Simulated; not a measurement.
# The antisite O_F in VO2F (Cc) at charge 0, part 2 of 2

Aim: the structure, spin and electronic states of O_F in VO2F (Cc) with charge 0. The model is a cell of 64 host atoms with 1 F taken out and 1 O put in.

Plane-wave PAW DFT, PBEsol; relaxation and single points of a defect supercell.

So far: Set-up; Geometry, PBEsol.

### 2. Geometry, PBEsol (continued)

Level of this step: plane-wave PAW DFT, PBEsol; relaxation of all atoms of a defect supercell.

Step by step:

```tsv
step	energy less that of the first step (eV)	largest force component (eV/Å)
1	0.0000	3.2007
2	-1.2944	1.7038
3	-1.4653	0.6858
4	-1.3681	1.8780
5	-1.8221	0.1556
6	-1.8664	0.1159
7	-1.8500	0.2969
8	-1.8874	0.0564
9	-1.8850	0.1225
10	-1.8937	0.0565
11	-1.8945	0.0845
12	-1.8963	0.0273
13	-1.8952	0.0782
14	-1.8971	0.0176
```

Relaxation steps 4, 7, 9, 13 were tried and not accepted.

The atoms that moved most (Å, from the sites as typed, ahead of the random displacement, the mean shift of all atoms taken out):

```tsv
atom	dx	dy	dz	length
O48	-0.217	-0.036	-0.123	0.252
O52	0.170	0.040	0.058	0.185
F56	-0.171	-0.063	-0.021	0.183
O59	0.006	-0.172	-0.062	0.183
O21	-0.056	0.163	0.038	0.177
O20	0.158	0.042	0.064	0.175
F24	-0.168	-0.044	-0.010	0.174
O13	-0.057	0.134	0.084	0.168
```

The largest force component ends at 0.0176 eV/Å, within the tolerance of 0.02 eV/Å. The energy fell by 1.90 eV, counted from the randomly displaced start.

Neighbours of O48 at the end:

```tsv
atom	distance (Å)
V42	1.747
V33	1.996
O45	2.521
O46	2.571
F39	2.613
O35	2.615
O30	2.653
O13	2.679
O59	2.682
F47	2.698
```

### 3. Single point

Defect states can disperse in a cell of this size, so the energy is taken again at a 2×2×2 shifted mesh, on the relaxed structure. This run also reports how far each state near the gap is spread, and the spin density at the nuclei.

The sampling is now a 2×2×2 shifted mesh.

Input file q0_M1.point/input.yaml:

```yaml
crystal:
  checkpoint: "../q0_M1.relax.run"
  host: checkpoint
basis:
  ecutwfc: 420
  xc_grid: 2
hamiltonian:
  xc: pbesol
kpoints:
  mp_grid: { grid: [2, 2, 2], shift: [0.5, 0.5, 0.5] }
magnetization:
  spin_polarized: true
  initial_magnetization: 1
  spin_locking: { lock_magnetization: hard }
scf:
  occupations: { method: fermi_dirac, width: 0.01 }
  max_iter: 100
output:
  forces: true
  eigenvalues: true
  charged_corrections:
    epsilon: [[5.36, 0.0, -1.05], [0.0, 4.78, 0.0], [-1.05, 0.0, 5.39]]
    static_epsilon: [[25.77, 0.0, -18.98], [0.0, 17.42, 0.0], [-18.98, 0.0, 27.15]]
    defect_position: [0.800796, 0.271766, 0.585877]
  eigenstates: { localisation: true }
  populations: true
  efg: {}
  band_densities: [{ bands: [v1, v1] }, { bands: [c1, c1] }]
  write_density: true
  write_potential: true
  volumetric_format: npy
checkpoint:
  read: "../q0_M1.relax.run"
  write: "../q0_M1.point.run"
  compress: false
  write_wavefunctions: false
  write_every: 100000
```

Command:

```bash
$ dft run input.yaml --threads 4 --pin off --max-ram 7536MiB --backend cpu --events-out ev --progress --plain --runs-dir out
```

Numbers of over 12 decimals in the logs are rounded to 6 here.

The program printed:

```text
[...]
crystal.checkpoint: the structure is that of <dir>, a `relax` run, at its step 14: its result, under pbesol at a charge of 0 e; 64 atoms read, 0 with a starting moment; crystal.structure_sha256 for this input is
[...]
Crystal: 64 atoms, lattice volume = 803.695 Å³
Basis set: ecut = 420 eV, 15709 PW (Γ), exchange–correlation on 144×144×144 points (8 copies of the dense FFT grid, shifted against one another)
Bands: 320, of which v1, the nominal top of the filled ones, is band 256 counted from 1 (255 counted from 0)
Symmetry: 1 space group operations
[...]
k-points: 4 of 8 (time reversal used)
[...]
Stability of the state it starts from, as read at its close in the collinear treatment: not read negative (Ritz values of 1 − χ₀K, real part plus size of imaginary part, from 0.97 to 0.98, by its mixing steps under no symmetry); [...]
Starting moments: Σ|m| = 1 μB on 64 of 64 sites; this step starts from the density that it was given
[...]
iter 1 solved again at ethr=3.54e-6 eV; its pass at ethr=3.10e-3 eV (dr2=1.81e-2 eV) is discarded
[...]
SCF iter  14: F=-76707.764518 eV  HF=-76707.764518 eV  |F-HF|=4.03e-9  |Δ(HF+E_count)|=   1.25e-8  Δρ=7.82e-7 (↑5.69e-7 ↓7.82e-7)  dr2=1.58e-8  dr2_m=6.52e-10  M=1.000 μB ∫|m|=1.482 μB  ethr=4.30e-12  ⟨swp⟩=6.6  Hψ=11398  notcnv=0
SCF 1 converged in 14 iterations: F = -76707.764518 eV  dr2 = 1.58e-8
[...]
SCF converged after 14 iterations
[...]
Magnetization: 1.0000 μB (256.0000 up, 255.0000 down)
Absolute magnetization: 1.4828 μB (∫|ρ↑−ρ↓|, with the PAW one-centre terms)
[...]
Per-site moments (μB) at R_I (Å): [(-0.00715124, 0.663498), (-0.000591367, 0.663686), (0.0060983, 0.663498), [... 61 left out ...]
Free energy (F): -76707.764518 eV
[...]
Internal energy: -76707.764518 eV  (E = F + TS)
E sigma→0 (E₀):  -76707.764518 eV
Entropy (-TS):   -0.000000 eV (-0.000 meV/atom)
Fermi energy:    3.866365 (↑ 4.598846, ↓ 3.864566) eV
[...]
--- Forces (eV/Å), atoms counted from 1 ---
  atom   1  V     -0.09833660     0.02182686     0.08457640
  atom   2  V     -0.11421623     0.00470238     0.00952327
  [... 10 atoms left out ...]
  atom  13  O      0.08208193    -0.00114449     0.01885527
  [... 16 atoms left out ...]
  atom  30  O      0.06820131     0.03739906    -0.02727324
  [... 2 atoms left out ...]
  atom  33  V     -0.17836233     0.05766020     0.07943450
  [... 5 atoms left out ...]
  atom  39  F      0.03133818     0.00604216    -0.01829426
  [... 2 atoms left out ...]
  atom  42  V     -0.17867637    -0.17964446    -0.11058058
  [... 2 atoms left out ...]
  atom  45  O      0.04236680     0.04849339     0.02272644
  atom  46  O      0.03955393    -0.03184159    -0.01050576
  atom  47  F      0.01935963     0.00075065     0.00934223
  atom  48  O      0.08254952     0.02859541    -0.00203611
  [... 10 atoms left out ...]
  atom  59  O      0.11265089     0.01461991     0.05864405
  [... 5 atoms left out ...]
  max |Σ_I F_I| component: 8.98e-5 eV/Å
--- PAW observables at the nuclei: V_zz in 10²¹ V/m², potentials from the cell's mean, atoms counted from 1 ---
  [... 24 lines on atoms farther from the defect left out ...]
  atom  13  O  V_zz =    +3.111047   η = 0.7871   by run symmetry: allowed
            electrostatic potential = -618.946508 V   contact ρ = 2147.289514 e/Å³   contact ρ_s (e/Å³): all electrons +0.024384, valence +0.075644
  [... 32 lines on atoms farther from the defect left out ...]
  atom  30  O  V_zz =    +3.691037   η = 0.8387   by run symmetry: allowed
[...]
atom  33  V  V_zz =    -4.657012   η = 0.8135   by run symmetry: allowed
[...]
atom  39  F  V_zz =   +12.159091   η = 0.1782   by run symmetry: allowed
[...]
atom  42  V  V_zz =    +4.339485   η = 0.0568   by run symmetry: allowed
[...]
atom  45  O  V_zz =    +7.793221   η = 0.4665   by run symmetry: allowed
[...]
atom  46  O  V_zz =    -4.876607   η = 0.3241   by run symmetry: allowed
[...]
atom  47  F  V_zz =   +11.781201   η = 0.2361   by run symmetry: allowed
[...]
atom  48  O  V_zz =    +8.062377   η = 0.8684   by run symmetry: allowed
[...]
atom  59  O  V_zz =    -1.147869   η = 0.6976   by run symmetry: allowed
[...]
--- Band table (eV; the first three rows and the last of 8) ---
[...]
[... further k-points left out ...]
--- Löwdin populations: 64 sites ---
  site symbol       q [e]    m [muB]
     0      V     11.5868    -0.0147
     1      V     11.5857    -0.0010
  [... 10 atoms left out ...]
    12      O      6.4132     0.0298
  [... 16 atoms left out ...]
    29      O      6.4590     0.0001
  [... 2 atoms left out ...]
    32      V     11.6024    -0.0439
  [... 5 atoms left out ...]
    38      F      7.4575     0.0008
  [... 2 atoms left out ...]
    41      V     11.6274    -0.1353
  [... 2 atoms left out ...]
    44      O      6.3959     0.3568
    45      O      6.4468     0.0025
    46      F      7.4504     0.0002
    47      O      6.4460     0.4448
  [... 10 atoms left out ...]
    58      O      6.4207     0.0487
  [... 5 atoms left out ...]
  spilling = 0.003033 (of n_electrons = 511.000000)
--- Band densities, each state counted as filled ---
  window                                       electrons  max residual (eV)  cut levels
  bands: [v1, v1]                    1.000000 + 1.000000             5.8e-5           0
  bands: [c1, c1]                    1.000000 + 1.000000             2.6e-5           0
```

It took 4.9 min on 4 threads of Arm Neoverse V1, shared host; peak memory 5.1 GiB; 19 min of CPU time.

In the SCF lines HF is the Harris–Foulkes energy and dr2 the Hartree energy of the density residual, in eV; the loop may stop once dr2 is under the threshold and the program's other checks hold. Hψ counts applications of the Hamiltonian.

Under PBEsol at a 2×2×2 shifted mesh the largest force component on this structure is 0.18 eV/Å, so it isn't at rest in these settings.

From eigenstates.tsv, first k-point; energies on the run's zero. The participation number counts the atoms that a state is spread over, of 64; bands count from 0.

```tsv
spin	band	energy (eV)	occupation	participation	largest share on	share
down	249	3.385	1.00	22.7	O38	0.11
down	250	3.424	1.00	32.6	O4	0.06
down	251	3.441	1.00	29.0	O36	0.06
down	252	3.473	1.00	27.6	O28	0.07
down	253	3.545	1.00	24.9	O48	0.08
down	254	3.598	1.00	19.0	O30	0.13
down	255	3.996	0.00	4.5	O48	0.37
down	256	5.481	0.00	12.7	V57	0.13
down	257	5.551	0.00	12.2	V1	0.14
down	258	5.621	0.00	9.2	V33	0.20
down	259	5.800	0.00	9.4	V34	0.19
up	250	3.372	1.00	30.9	O14	0.06
up	251	3.395	1.00	27.7	O22	0.08
up	252	3.411	1.00	26.5	O46	0.09
up	253	3.436	1.00	30.3	O48	0.06
up	254	3.493	1.00	31.3	O30	0.06
up	255	3.550	1.00	30.7	O36	0.07
up	256	5.482	0.00	12.7	V57	0.13
up	257	5.553	0.00	12.2	V1	0.13
up	258	5.627	0.00	8.9	V33	0.20
up	259	5.803	0.00	9.0	V34	0.20
up	260	6.133	0.00	20.2	V57	0.13
```

Under PBEsol at the first k-point of a 2×2×2 shifted mesh, the highest filled state is spin down, spread over 19 of 64 atoms, and the lowest empty one, 0.40 eV above it, is spin down, spread over 5 of 64 atoms.

Löwdin populations of the atoms near the centre, and their excess over far atoms of the same element, which can also hold differences between inequivalent host sites (the log counts sites from 0):

```tsv
atom	distance from the centre (Å)	electrons	excess
O48	0.25	6.446	0.017
V42	1.77	11.627	0.039
V33	2.05	11.602	0.014
O59	2.50	6.421	-0.008
O13	2.52	6.413	-0.015
F39	2.58	7.457	0.004
O30	2.63	6.459	0.031
O46	2.64	6.447	0.018
```

The largest moments in the atoms' spheres: O48 0.35, O45 0.27, V42 -0.08, O35 0.08, O44 0.05, O52 0.04 μB.

Isotropic hyperfine couplings from the contact spin densities (Fermi contact term with core polarisation, no dipolar part), the largest:

```tsv
atom	isotope	distance from the centre (Å)	contact spin density (e/Å³)	A (MHz)
O48	17O	0.25	0.166	-14.9
V42	51V	1.77	-0.0737	-12.9
O45	17O	2.70	0.128	-11.5
F16	19F	5.16	0.0171	10.7
V33	51V	2.05	-0.0412	-7.2
O52	17O	4.10	0.0675	-6.1
O35	17O	2.80	0.0553	-5.0
F47	19F	2.70	-0.00792	-4.9
V1	51V	4.59	-0.0186	-3.3
O44	17O	3.67	0.0337	-3.0
```

Spin density in the ac plane at fractional y = 0.272, through the centre, with atoms of O and F within 0.45 Å of it.

Ten even steps from '0' (-0.02 e/Å³) to '9' (0.70 e/Å³), each cell a mean:
```
00000000000000000000000000000
00000000000000000000000000000
00000000000000000000000000000
00000000000000000000000000000
00000000000000000000000000000
00000000000000000000000000000
00000000000000000000000000000
00000000000000000000000000000
00000000000000011000000221000
00000000000000262000012951000
00000000000001453100023510000
00000000000000011000000000000
00000000000000000000000000000
00000000000000000000000000000
00000000000000000000000000000
00000000000000000000000000000
00000000000000000000000000000
00000000000000000000000000000
00000000000000000000000000000
00000000000000000000000000000
00000000000000000000000000000
00000000000000000000000000000
00000000000000000000000000000
00000000000000000000000000000
```
Columns run along a (10.5 Å), rows up along c (10.4 Å). Atoms in or near the plane, at fractional coordinates: O at (0.05, 0.06), F at (0.26, 0.34), F at (0.31, 0.09), O at (0.04, 0.56), F at (0.27, 0.84), F at (0.30, 0.58), O at (0.54, 0.05), F at (0.76, 0.34), F at (0.80, 0.09), O at (0.54, 0.56), F at (0.77, 0.84), O at (0.79, 0.57).

Valence density in the ac plane at fractional y = 0.272, through the centre, with atoms of O and F within 0.45 Å of it. It is the smooth field of the valence electrons, not physical close to the nuclei.

Ten steps, logarithmic in the rise over the least value, from '0' (0 e/Å³) to '9' (11 e/Å³), each cell a mean:
```
32100111111123332100112111123
10000011333211110000012332111
00000024664200000000136753100
00000148974100000001368863000
00000268852000000001478741000
00001245421000000001355310000
00011222111100000011222111000
12222212343210012222222332100
45643224786311245543345653101
78753347996212578643468863124
88642257874124788533478752136
65321235531124665322456421235
32100112111123332111222211123
00000011333111100000112332111
00000025664200000000135653100
00000158974100000001368863000
00001368852000000001478741000
00001245421000000002455310000
00011222111100000011222111000
01222222344310012222222343200
34543324787411245543235885211
67754337997312577643358985213
88742247874114788632368863125
76421134431124675311245421135
```
Columns run along a (10.5 Å), rows up along c (10.4 Å). Atoms in or near the plane, at fractional coordinates: O at (0.05, 0.06), F at (0.26, 0.34), F at (0.31, 0.09), O at (0.04, 0.56), F at (0.27, 0.84), F at (0.30, 0.58), O at (0.54, 0.05), F at (0.76, 0.34), F at (0.80, 0.09), O at (0.54, 0.56), F at (0.77, 0.84), O at (0.79, 0.57).

Electrostatic potential energy in the ac plane at fractional y = 0.272, through the centre, with atoms of O and F within 0.45 Å of it. With pseudopotentials it is smooth inside the atoms' cores, unlike the true potential.

Ten even steps from '0' (-38 eV) to '9' (12 eV), each cell a mean:
```
89999999988999899999999888999
99999999888999999999998889999
99999997448999999999985359999
99999972028999999999940059999
99999951169999999999821389999
99999976899999999999977999999
99999888999999999999889999999
99998788889999999988788899999
85577677324999975676676358999
20156772004999610366640038997
00377871138997100577720169984
35888987789997336888855789985
99999999988999999999999888999
99999999888999999999999888999
99999997448999999999986469999
99999972028999999999950059999
99999951169999999999820389999
99999976899999999999866899999
99999888999999999999889999999
99998778888999999988788889999
97676677413899986676676226999
41146773003999720366761016999
00267882137998200578851159996
24789997789997325889987899996
```
Columns run along a (10.5 Å; values clipped at the 3rd and 97th percentile), rows up along c (10.4 Å). Atoms in or near the plane, at fractional coordinates: O at (0.05, 0.06), F at (0.26, 0.34), F at (0.31, 0.09), O at (0.04, 0.56), F at (0.27, 0.84), F at (0.30, 0.58), O at (0.54, 0.05), F at (0.76, 0.34), F at (0.80, 0.09), O at (0.54, 0.56), F at (0.77, 0.84), O at (0.79, 0.57).

From the caveats of place-levels on the PBEsol run of this state at a 2×2×2 shifted mesh, each cut to its opening words:

- charge 0 (1 μB): its alignment with the host at atomic sites is doubtful: the mean over the far sites moves by -0.0508 eV from their farther parts to their nearer, more than [...]
- charge 0 (1 μB): its sublattices stand up to 0.0739 Å off the host's, which by the two runs' forces adds about +0.02 eV to its energy against the host's, and moves the band [...]
- charge 0 (1 μB): its displacements don't fall off away from the defect: farther atoms stand 0.1 Å off the host's places

### 4. Outcome

| Quantity | Value |
| --- | --- |
| charge | 0 |
| total moment | 1.00 μB, locked in the input |
| energy gained in the first finished relaxation of this state as set up | 1.90 eV, from the randomly displaced start |
| largest displacement from the ideal sites | 0.25 Å |
| neighbours of O48 | V 1.75, V 2.00, O 2.52, O 2.57, F 2.61, O 2.62, O 2.65 Å |
| move of O48 off its site | 0.25 Å |
| highest filled state at the first k-point | spin down, spread over 19 of 64 atoms |
| lowest empty state at the first k-point | 0.40 eV above it, spin down, spread over 5 of 64 atoms |
| largest moment in an atom's sphere | 0.35 μB on O48 |

**Reading.** At charge 0 the cell relaxes by 1.90 eV from its start (a figure that depends in part on that start) in its first finished relaxation; after the last one (PBEsol) atoms stand up to 0.25 Å from the ideal sites; at the first k-point the highest filled state is spread over 19 of 64 atoms and the lowest empty one lies 0.40 eV above it. place-levels (PBEsol) holds charge 0 at 1 μB, and puts (0/−1) at 0.09 eV above the valence top, with a gap of 1.58 eV. The energy fell by 1.897 eV from the randomly displaced start; against the sites as typed, O48 ends farthest off, by 0.25 Å, once the mean shift is taken out. Keep in mind: PBEsol makes the gap too small and tends to spread out bound carriers; force components of up to 0.18 eV/Å remain in a run at the final settings.

[Logs are printed without paths, hosts, clocks, repeated set-up lines and the standing remarks that a program may print on its own settings, such as how far it seeks lower states.]

[Hosts, paths, dates, database ids (printed as entryN), source tags and the programs' standing remarks are cut or masked in the printed files.]

[A defect's name tells the site on which it was built; relaxed atoms can leave that site.]

[For some hosts the program warned that the k-mesh of the response run may be too coarse for force constants and the static dielectric constant; such warnings are not shown here.]
